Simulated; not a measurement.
**Y2Fe17: which magnetic order is lowest**

A self-consistent run ends on one state, which hangs on the start. Several orders of Y2Fe17 are therefore started and their energies compared.

Method: PBEsol; plane-wave spin-polarised DFT, collinear, default PAW files, self-consistent single point.

Most raw output is cut from this account.

## 1. The starting structure

The structure is trigonal, space group R-3m (No. 166). The conventional cell has a = 8.549 Å, b = 8.549 Å, c = 12.328 Å, α = 90.00°, β = 90.00°, γ = 120.00°. Y has 19 Fe at 3.00 to 3.26 Å nearest. Nearest to Fe lie 10 Fe at 2.43 to 2.62 Å and 2 Y at 3.26 Å. Fe has 10 Fe at 2.43 to 2.78 Å and 2 Y at 3.04 Å nearest. Nearest to Fe lie 9 Fe at 2.47 to 2.66 Å and 3 Y at 3.08 to 3.26 Å. Fe has 13 Fe at 2.38 to 2.78 Å and 1 Y at 3.00 Å nearest. Farther neighbours are not listed.

## 2. Start 1: ferro +++++++++++++++++

The density is converged from the given moments; the state reached depends on that start.

All moments start parallel, the simplest order.

input.yaml

```yaml
crystal:
  lattice:
    - [4.2747320841, 2.4680177195, 4.1092220951]
    - [-4.2747320841, 2.4680177195, 4.1092220951]
    - [0.0, -4.936035439, 4.1092220951]
  atoms:
    - { symbol: "Y", position: [0.66035347, 0.66035347, 0.66035347] }
    - { symbol: "Y", position: [0.33964653, 0.33964653, 0.33964653] }
    - { symbol: Fe, position: [0.0, 0.5, 0.0], spin: 2.8 }
    - { symbol: Fe, position: [0.0, 0.0, 0.5], spin: 2.8 }
    - { symbol: Fe, position: [0.5, 0.0, 0.0], spin: 2.8 }
    - { symbol: Fe, position: [0.29333215, 0.0, 0.70666785], spin: 2.8 }
    - { symbol: Fe, position: [0.70666784, 0.29333215, 0.0], spin: 2.8 }
    - { symbol: Fe, position: [0.0, 0.70666785, 0.29333215], spin: 2.8 }
    - { symbol: Fe, position: [0.29333215, 0.70666785, 0.0], spin: 2.8 }
    - { symbol: Fe, position: [0.0, 0.29333215, 0.70666785], spin: 2.8 }
    - { symbol: Fe, position: [0.70666784, 0.0, 0.29333215], spin: 2.8 }
    - { symbol: Fe, position: [0.34451995, 0.84585262, 0.34451995], spin: 2.8 }
    - { symbol: Fe, position: [0.34451995, 0.34451995, 0.84585262], spin: 2.8 }
    - { symbol: Fe, position: [0.84585262, 0.34451995, 0.34451995], spin: 2.8 }
    - { symbol: Fe, position: [0.65548004, 0.15414738, 0.65548005], spin: 2.8 }
    - { symbol: Fe, position: [0.65548004, 0.65548005, 0.15414738], spin: 2.8 }
    - { symbol: Fe, position: [0.15414738, 0.65548004, 0.65548005], spin: 2.8 }
    - { symbol: Fe, position: [0.90348767, 0.90348767, 0.90348767], spin: 2.8 }
    - { symbol: Fe, position: [0.09651233, 0.09651233, 0.09651233], spin: 2.8 }
magnetization:
  spin_polarized: true
kpoints:
  mp_grid: { grid: [8, 8, 8] }
hamiltonian:
  xc: pbesol
scf:
  occupations: { method: fermi_dirac, width: 0.05 }
checkpoint:
  write: ground.run
  compress: false
  write_wavefunctions: false
  write_every: 100000
```

On the command line:

```
$ dft run input.yaml --threads 32 --pin off --max-ram 92160MiB --backend cuda --events-out ev --progress --plain --runs-dir out --max-vram 78GiB
```

Run time: 13 s. Hardware: 1 × NVIDIA GB200 with 32 threads of Arm Neoverse V2, shared host; peak memory 1.2 GiB.

Site moment by atom:

| atom | site moment (μB) |
| --- | --- |
| Y1 | -0.22 |
| Y2 | -0.22 |
| Fe3 | 2.11 |
| Fe4 | 2.11 |
| Fe5 | 2.11 |
| Fe6 | 2.42 |
| Fe7 | 2.42 |
| Fe8 | 2.42 |
| Fe9 | 2.42 |
| Fe10 | 2.42 |
| Fe11 | 2.42 |
| Fe12 | 2.36 |
| Fe13 | 2.36 |
| Fe14 | 2.36 |
| Fe15 | 2.36 |
| Fe16 | 2.36 |
| Fe17 | 2.36 |
| Fe18 | 2.63 |
| Fe19 | 2.63 |

The run ends ferromagnetic, with moments up to 2.63 μB.

## 3. Run 2 (ferri +++−+−−−−+−−+−−−+)

Now an order with opposed moments, at the same cutoff and smearing.

input.yaml

```yaml
crystal:
  lattice:
    - [4.2747320841, 2.4680177195, 4.1092220951]
    - [-4.2747320841, 2.4680177195, 4.1092220951]
    - [0.0, -4.936035439, 4.1092220951]
  atoms:
    - { symbol: "Y", position: [0.66035347, 0.66035347, 0.66035347] }
    - { symbol: "Y", position: [0.33964653, 0.33964653, 0.33964653] }
    - { symbol: Fe, position: [0.0, 0.5, 0.0], spin: 2.8 }
    - { symbol: Fe, position: [0.0, 0.0, 0.5], spin: 2.8 }
    - { symbol: Fe, position: [0.5, 0.0, 0.0], spin: 2.8 }
    - { symbol: Fe, position: [0.29333215, 0.0, 0.70666785], spin: -2.8 }
    - { symbol: Fe, position: [0.70666784, 0.29333215, 0.0], spin: 2.8 }
    - { symbol: Fe, position: [0.0, 0.70666785, 0.29333215], spin: -2.8 }
    - { symbol: Fe, position: [0.29333215, 0.70666785, 0.0], spin: -2.8 }
    - { symbol: Fe, position: [0.0, 0.29333215, 0.70666785], spin: -2.8 }
    - { symbol: Fe, position: [0.70666784, 0.0, 0.29333215], spin: -2.8 }
    - { symbol: Fe, position: [0.34451995, 0.84585262, 0.34451995], spin: 2.8 }
    - { symbol: Fe, position: [0.34451995, 0.34451995, 0.84585262], spin: -2.8 }
    - { symbol: Fe, position: [0.84585262, 0.34451995, 0.34451995], spin: -2.8 }
    - { symbol: Fe, position: [0.65548004, 0.15414738, 0.65548005], spin: 2.8 }
    - { symbol: Fe, position: [0.65548004, 0.65548005, 0.15414738], spin: -2.8 }
    - { symbol: Fe, position: [0.15414738, 0.65548004, 0.65548005], spin: -2.8 }
    - { symbol: Fe, position: [0.90348767, 0.90348767, 0.90348767], spin: -2.8 }
    - { symbol: Fe, position: [0.09651233, 0.09651233, 0.09651233], spin: 2.8 }
magnetization:
  spin_polarized: true
kpoints:
  mp_grid: { grid: [8, 8, 8] }
hamiltonian:
  xc: pbesol
scf:
  occupations: { method: fermi_dirac, width: 0.05 }
checkpoint:
  write: ground.run
  compress: false
  write_wavefunctions: false
  write_every: 100000
```

Elapsed: 2.7 min, on 1 × NVIDIA GB200 with 32 threads; peak memory 2.6 GiB; 63 min of CPU time.

Site moment by atom:

```
atom  site moment (μB)
  Y1              0.08
  Y2              0.07
 Fe3              1.45
 Fe4             -1.44
 Fe5             -1.01
 Fe6             -1.98
 Fe7              1.68
 Fe8             -2.10
 Fe9             -1.94
Fe10             -2.06
Fe11             -1.87
Fe12              2.24
Fe13             -1.88
Fe14             -1.72
Fe15              2.21
Fe16             -2.01
Fe17             -1.84
Fe18             -2.41
Fe19              2.00
```

The run ends ferrimagnetic, with moments up to 2.41 μB; some typed moments turned over, 96.0 meV an atom above the first run in free energy.

## 4. Run 3 (antiferro q=(0,1/2,0) +−+−+−+−−+−+−+−++−+−+−+−−+−++−+−−+)

Wavevectors q are in fractions of the reciprocal vectors of the first cell as typed.

The cell is doubled to 38 atoms to hold this order.

input.yaml

```yaml
crystal:
  lattice:
    - [4.2747320841, 2.4680177195, 4.1092220951]
    - [-8.5494641682, 4.936035439, 8.2184441902]
    - [0.0, -4.936035439, 4.1092220951]
  atoms:
    - { symbol: "Y", position: [0.66035347, 0.330176735, 0.66035347] }
    - { symbol: "Y", position: [0.66035347, 0.830176735, 0.66035347] }
    - { symbol: "Y", position: [0.33964653, 0.169823265, 0.33964653] }
    - { symbol: "Y", position: [0.33964653, 0.669823265, 0.33964653] }
    - { symbol: Fe, position: [0.0, 0.25, 0.0], spin: 2.8 }
    - { symbol: Fe, position: [0.0, 0.75, 0.0], spin: -2.8 }
    - { symbol: Fe, position: [0.0, 0.0, 0.5], spin: 2.8 }
    - { symbol: Fe, position: [0.0, 0.5, 0.5], spin: -2.8 }
    - { symbol: Fe, position: [0.5, 0.0, 0.0], spin: 2.8 }
    - { symbol: Fe, position: [0.5, 0.5, 0.0], spin: -2.8 }
    - { symbol: Fe, position: [0.29333215, 0.0, 0.70666785], spin: 2.8 }
    - { symbol: Fe, position: [0.29333215, 0.5, 0.70666785], spin: -2.8 }
[... 22 atom lines left out ...]
    - { symbol: Fe, position: [0.90348767, 0.451743835, 0.90348767], spin: 2.8 }
    - { symbol: Fe, position: [0.90348767, 0.951743835, 0.90348767], spin: -2.8 }
    - { symbol: Fe, position: [0.09651233, 0.048256165, 0.09651233], spin: -2.8 }
    - { symbol: Fe, position: [0.09651233, 0.548256165, 0.09651233], spin: 2.8 }
magnetization:
  spin_polarized: true
kpoints:
  mp_grid: { grid: [8, 4, 8] }
hamiltonian:
  xc: pbesol
scf:
  occupations: { method: fermi_dirac, width: 0.05 }
checkpoint:
  write: ground.run
  compress: false
  write_wavefunctions: false
  write_every: 100000
```

It took 3.8 min on 1 × NVIDIA GB200 with 32 threads; peak memory 4.6 GiB.

The run was cut off at the time limit after its SCF loop had closed; no result of it is taken.

The program's message: “Error: SIGINT received: cancelled by the caller after 0 completed passes of a stage behind a converged SCF”

## 5. Order 4, typed as antiferro q=(0,1/2,0) +−+−+−+−+−−++−−+−++−+−−++−−+−++−−+

This order needs a doubled cell of 38 atoms.

input.yaml

```yaml
crystal:
  lattice:
    - [4.2747320841, 2.4680177195, 4.1092220951]
    - [-8.5494641682, 4.936035439, 8.2184441902]
    - [0.0, -4.936035439, 4.1092220951]
  atoms:
    - { symbol: "Y", position: [0.66035347, 0.330176735, 0.66035347] }
    - { symbol: "Y", position: [0.66035347, 0.830176735, 0.66035347] }
    - { symbol: "Y", position: [0.33964653, 0.169823265, 0.33964653] }
    - { symbol: "Y", position: [0.33964653, 0.669823265, 0.33964653] }
    - { symbol: Fe, position: [0.0, 0.25, 0.0], spin: 2.8 }
    - { symbol: Fe, position: [0.0, 0.75, 0.0], spin: -2.8 }
    - { symbol: Fe, position: [0.0, 0.0, 0.5], spin: 2.8 }
    - { symbol: Fe, position: [0.0, 0.5, 0.5], spin: -2.8 }
    - { symbol: Fe, position: [0.5, 0.0, 0.0], spin: 2.8 }
    - { symbol: Fe, position: [0.5, 0.5, 0.0], spin: -2.8 }
    - { symbol: Fe, position: [0.29333215, 0.0, 0.70666785], spin: 2.8 }
    - { symbol: Fe, position: [0.29333215, 0.5, 0.70666785], spin: -2.8 }
[... 22 atom lines left out ...]
    - { symbol: Fe, position: [0.90348767, 0.451743835, 0.90348767], spin: 2.8 }
    - { symbol: Fe, position: [0.90348767, 0.951743835, 0.90348767], spin: -2.8 }
    - { symbol: Fe, position: [0.09651233, 0.048256165, 0.09651233], spin: -2.8 }
    - { symbol: Fe, position: [0.09651233, 0.548256165, 0.09651233], spin: 2.8 }
magnetization:
  spin_polarized: true
kpoints:
  mp_grid: { grid: [8, 4, 8] }
hamiltonian:
  xc: pbesol
scf:
  occupations: { method: fermi_dirac, width: 0.05 }
checkpoint:
  write: ground.run
  compress: false
  write_wavefunctions: false
  write_every: 100000
```

Elapsed: 2.3 min, on 1 × NVIDIA GB200 with 32 threads; peak memory 4.6 GiB.

The run ends antiferromagnetic, with moments up to 2.35 μB; some typed moments turned over, 92.9 meV an atom above the first run in free energy.

## 6. Order 5, typed as antiferro q=(0,0,1/2) +−−+−++−−++−−+−+−++−+−−+−+−++−+−−+

The cell is doubled to 38 atoms to hold this order.

This run holds the same structure in another cell (b 12.845 → 6.423 Å, c 6.423 → 12.845 Å).

input.yaml

```yaml
crystal:
  lattice:
    - [4.2747320841, 2.4680177195, 4.1092220951]
    - [-4.2747320841, 2.4680177195, 4.1092220951]
    - [0.0, -9.872070878, 8.2184441902]
  atoms:
    - { symbol: "Y", position: [0.66035347, 0.66035347, 0.330176735] }
    - { symbol: "Y", position: [0.66035347, 0.66035347, 0.830176735] }
    - { symbol: "Y", position: [0.33964653, 0.33964653, 0.169823265] }
    - { symbol: "Y", position: [0.33964653, 0.33964653, 0.669823265] }
    - { symbol: Fe, position: [0.0, 0.5, 0.0], spin: 2.8 }
    - { symbol: Fe, position: [0.0, 0.5, 0.5], spin: -2.8 }
    - { symbol: Fe, position: [0.0, 0.0, 0.25], spin: -2.8 }
    - { symbol: Fe, position: [0.0, 0.0, 0.75], spin: 2.8 }
    - { symbol: Fe, position: [0.5, 0.0, 0.0], spin: -2.8 }
    - { symbol: Fe, position: [0.5, 0.0, 0.5], spin: 2.8 }
    - { symbol: Fe, position: [0.29333215, 0.0, 0.353333925], spin: 2.8 }
    - { symbol: Fe, position: [0.29333215, 0.0, 0.853333925], spin: -2.8 }
[... 22 atom lines left out ...]
    - { symbol: Fe, position: [0.90348767, 0.90348767, 0.451743835], spin: 2.8 }
    - { symbol: Fe, position: [0.90348767, 0.90348767, 0.951743835], spin: -2.8 }
    - { symbol: Fe, position: [0.09651233, 0.09651233, 0.048256165], spin: -2.8 }
    - { symbol: Fe, position: [0.09651233, 0.09651233, 0.548256165], spin: 2.8 }
magnetization:
  spin_polarized: true
kpoints:
  mp_grid: { grid: [8, 8, 4] }
hamiltonian:
  xc: pbesol
scf:
  occupations: { method: fermi_dirac, width: 0.05 }
checkpoint:
  write: ground.run
  compress: false
  write_wavefunctions: false
  write_every: 100000
```

Elapsed: 3.4 min, on 1 × NVIDIA GB200 with 32 threads; peak memory 4.6 GiB; 70 min of CPU time.

The run ends antiferromagnetic, with moments up to 2.50 μB; some typed moments turned over, 48.8 meV an atom above the first run in free energy.

## 7. The states side by side

Lowest of the starts tried; no proof of the ground state; «order kept» is no where a typed moment turned over or fell under 0.15 μB. Ranking, by row:

```csv
typed order,final state,order kept,energy over the lowest (meV an atom),energy (meV a magnetic atom),largest moment (μB),net moment (μB a cell),atoms
ferro +++++++++++++++++,ferromagnetic,yes,0,0,2.627,38.91,19
"antiferro q=(0,0,1/2) +--+-++--++--+-+-++-+--+-+-++-+--+",antiferromagnetic,no,48.78,54.52,2.497,0,38
"antiferro q=(0,1/2,0) +-+-+-+-+--++--+-++-+--++--+-++--+",antiferromagnetic,no,92.92,103.8,2.347,0,38
ferri +++-+----+--+---+,ferrimagnetic,no,96.01,107.3,2.412,-12.14,19
```

## 8. Summary of results

```yaml
lowest_state_found: ferromagnetic (typed ferro +++++++++++++++++)
largest_site_moment_in_that_state: 2.63 μB
net_moment_a_cell_in_that_state: 38.9 μB
next_state: antiferromagnetic, 54.5 meV a magnetic atom higher
```

Of the runs that finished, the ferromagnetic state from the start «ferro +++++++++++++++++» lies lowest, with moments up to 2.63 μB, 55 meV a magnetic atom below the next, an antiferromagnetic state. 3 of 4 starts lost or turned typed moments, so their energies belong to the state reached, not the one typed. Not in the ranking, since the run did not finish: «antiferro q=(0,1/2,0) +−+−+−+−−+−+−+−++−+−+−+−−+−++−+−−+».

**Limits.** Only free energies at a smearing of 0.05 eV are compared; with states at the Fermi level the differences shift at zero width. Only 4 distinct collinear end states were compared; further patterns, canted and longer-period orders are not in the ranking. The cell is a computed entry of a database, at its computed volume; whether it is the phase that this substance takes at low temperature was not checked, so the results belong to this structure alone.

[Logs and program files are shortened in this print: banners, set-up blocks, solver, clock and traceback lines can be left out without a mark of their own.]

[Logs are printed without paths, hosts, clocks, repeated set-up lines and the standing remarks that a program may print on its own settings, such as how far it seeks lower states.]

[Hosts, paths, dates, database ids (printed as entryN), source tags and the programs' standing remarks are cut or masked in the printed files.]

[Where a cell is said to come from a database of computed structures, the database is the Materials Project.]
